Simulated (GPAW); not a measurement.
## CuI (P6_3mc): G0W0 on several meshes in GPAW

How does the mesh move the gap of CuI (P6_3mc)?

Method: LDA and many-body steps on it, plane waves, in GPAW 26.7.0.

Most raw output is cut from this account.

## (1) Starting point

The structure is hexagonal, space group P6_3mc (No. 186). Conventional cell: a = 4.310 Å, b = 4.310 Å, c = 7.090 Å, α = 90.00°, β = 90.00°, γ = 120.00°. Cu has 4 I at 2.62 to 2.73 Å nearest. Nearest to I lie 4 Cu at 2.62 to 2.73 Å. Farther neighbours and most contacts between anions are not listed.

As a file:

```xyz
4
Lattice="4.3100 0.0000 0.0000 -2.1550 3.7326 0.0000 0.0000 0.0000 7.0900" Properties=species:S:1:pos:R:3 pbc="T T T"
Cu    0.0000    2.4884    0.0000
Cu    2.1550    1.2442    3.5450
I     0.0000    2.4884    2.7297
I     2.1550    1.2442    6.2747
```

The cell and positions come from the Crystallography Open Database and are kept as given unless a step says otherwise. This is not the form that CuI usually takes at ambient conditions. Spin-orbit coupling is left out unless a step names it.

## (2) Empty states on the mesh, 3×3×2 mesh, 195 bands

This step: GPAW 26.7.0; DFT, LDA, plane waves, PAW.

The sums over transitions need many empty states on a uniform mesh; this step solves for them.

Input file run.py:

```python
import json
import numpy as np
from gpaw.mpi import world
from gpaw import GPAW

calc = GPAW('gs.gpw').fixed_density(kpts={'size': (3, 3, 2), 'gamma': True},
    nbands=227,
    convergence={'bands': 195},
    txt='nscf.txt')
calc.write('full.gpw', mode='all')
res = {}
kpts = calc.get_ibz_k_points()
res['kpts'] = kpts
res['eigenvalues'] = [calc.get_eigenvalues(kpt=k) for k in range(len(kpts))]
res['n_electrons'] = calc.get_number_of_electrons()

if world.rank == 0:
    with open('result.json', 'w') as f:
        json.dump(res, f, default=lambda x: x.tolist())
```

Started as:

```sh
$ mpirun -n 4 gpaw python run.py
```

The job ended after 48 s (4 MPI ranks of Arm Neoverse V2, shared host; peak memory 0.88 GiB).

This step gave:

```yaml
gap: 0.9390 eV
k_of_the_valence_top: 0, 0, 0
k_of_the_conduction_bottom: 0, 0, 0
least_direct_gap: 0.9390 eV
k_points_computed: 6
lowest_point_of_the_top_converged_band_above_the_valence_top: 70.4127 eV
```

On this mesh the gap is 0.939 eV.

## (3) 3×3×2

G0W0 replaces the xc potential by the self-energy, built once from these orbitals. Only a window of levels is corrected, while the sums run over the empty bands that the input names.

This step: G0W0 on LDA, plane waves, PAW.

Input file run.py:

```python
import json
import numpy as np
from gpaw.mpi import world
from gpaw.response.g0w0 import G0W0

gw = G0W0('full.gpw',
    filename='gw',
    kpts=[0],
    bands=(16, 20),
    ecut=48,
    nbands=86,
    integrate_gamma='WS',
    ppa=True)
gw.calculate()
res = {mode: {k: v for k, v in r.items() if k != 'sigma_eskwn'}
       for mode, r in gw.all_results.items()}

if world.rank == 0:
    with open('result.json', 'w') as f:
        json.dump(res, f, default=lambda x: x.tolist())
```

Started as:

```sh
$ mpirun -n 4 gpaw python run.py
```

Run time: 12 s. Hardware: 4 MPI ranks; peak memory 1.2 GiB.

This step gave:

- G0W0 gap on the points computed: 2.640 eV
- least direct G0W0 gap on the computed points: 2.640 eV
- Z at the valence top: 0.7510
- Z at the conduction bottom: 0.8072
- starting gap on the mesh: 0.9390 eV
- k of the valence top: 0, 0, 0
- k of the conduction bottom: 0, 0, 0

The gap on the mesh goes from 0.94 eV to 2.64 eV, a correction of +1.70 eV.

## (4) Empty states on the mesh, 3×3×1 mesh, 96 bands

This step: DFT, LDA, plane waves, PAW.

Input file run.py:

```python
import json
import numpy as np
from gpaw.mpi import world
from gpaw import GPAW

calc = GPAW('gs.gpw').fixed_density(kpts={'size': (3, 3, 1), 'gamma': True},
    nbands=112,
    convergence={'bands': 96},
    txt='nscf.txt')
calc.write('full.gpw', mode='all')
res = {}
kpts = calc.get_ibz_k_points()
res['kpts'] = kpts
res['eigenvalues'] = [calc.get_eigenvalues(kpt=k) for k in range(len(kpts))]
res['n_electrons'] = calc.get_number_of_electrons()

if world.rank == 0:
    with open('result.json', 'w') as f:
        json.dump(res, f, default=lambda x: x.tolist())
```

Started as:

```sh
$ mpirun -n 4 gpaw python run.py
```

The job ended after 10 s (4 MPI ranks; peak memory 0.72 GiB).

This step gave:

```
gap                                                           : 0.9390 eV
k of the valence top                                          : 0, 0, 0
k of the conduction bottom                                    : 0, 0, 0
least direct gap                                              : 0.9390 eV
k points computed                                             : 3
lowest point of the top converged band, above the valence top : 38.06 eV
```

On this mesh the gap is 0.939 eV.

## (5) 3×3×1

This step: G0W0 on LDA, plane waves, PAW.

Input file run.py:

```python
import json
import numpy as np
from gpaw.mpi import world
from gpaw.response.g0w0 import G0W0

gw = G0W0('full.gpw',
    filename='gw',
    kpts=[0],
    bands=(16, 20),
    ecut=48,
    nbands=86,
    integrate_gamma='WS',
    ppa=True)
gw.calculate()
res = {mode: {k: v for k, v in r.items() if k != 'sigma_eskwn'}
       for mode, r in gw.all_results.items()}

if world.rank == 0:
    with open('result.json', 'w') as f:
        json.dump(res, f, default=lambda x: x.tolist())
```

Started as:

```sh
$ mpirun -n 4 gpaw python run.py
```

Run time: 6.6 s. Hardware: 4 MPI ranks; peak memory 1.2 GiB; 26 s of CPU time.

Numbers from this step:

- G0W0 gap on the points computed: 2.570 eV
- least direct G0W0 gap on the computed points: 2.570 eV
- Z at the valence top: 0.7467
- Z at the conduction bottom: 0.8006
- starting gap on the mesh: 0.9390 eV
- k of the valence top: 0, 0, 0
- k of the conduction bottom: 0, 0, 0

Against G0W0 in GPAW (3×3×2 mesh, 86 bands, screening to 48 eV, Godby-Needs plasmon pole), the gap moves by −0.069 eV.

## (6) Side by side

Times are wall times on 4 MPI ranks of Arm Neoverse V2, shared host, good to a factor of about two.

```csv
run,mesh,bands,screening cutoff (eV),DFT gap (eV),gap on the mesh (eV),direct (eV),time
3×3×2,3×3×2,86,48,0.939,2.640,2.640,12 s
3×3×1,3×3×1,86,48,0.939,2.570,2.570,6.6 s
```

## (7) Results

| Quantity | Value |
| --- | --- |
| 3×3×2 | 2.640 eV |
| 3×3×1 | 2.570 eV |
| known limits | not at the basis limit; d shell near the gap, gap tends to lie low; no spin-orbit coupling; coarse k mesh |

In words: 3×3×1: −0.069 eV against 3×3×2. Bands and cutoff are finite, so the gap is not at the basis limit. The miss can reach some tenths of an eV and take either sign; the mesh is an error of its own. These stock PAW sets were not made for GW; the filled d or f shell of I lies in the frozen core, which bears on start and correction. In the G0W0 runs levels were corrected at 1 k point alone, so a gap called «on the mesh» is the least over those, and an edge elsewhere would be missed. The 3×3×2 mesh is coarse for this cell, which bears on the long-range parts of exchange and screening. Mesh or cutoff lie under what a gap needs, so these runs test behaviour and cost; their gaps are not to be quoted. A d shell, filled or nearly so, lies near the gap. One-shot GW converges very slowly in bands there, not always from below, and on a semilocal start the gap tends to come out low; starts rich in exact exchange can overshoot instead. The many-body steps are scalar-relativistic: spin-orbit coupling is not in them.

[Paths, hosts, dates, memory and timing lines, banners, echoed tables and standing remarks are left out of the program output.]

[Logs are printed without paths, hosts, clocks, repeated set-up lines and the standing remarks that a program may print on its own settings, such as how far it seeks lower states.]

[Runs of the session that timed out or met a known fault of the program may be left out.]

[Hosts, paths, dates, database ids (printed as entryN), source tags and the programs' standing remarks are cut or masked in the printed files.]
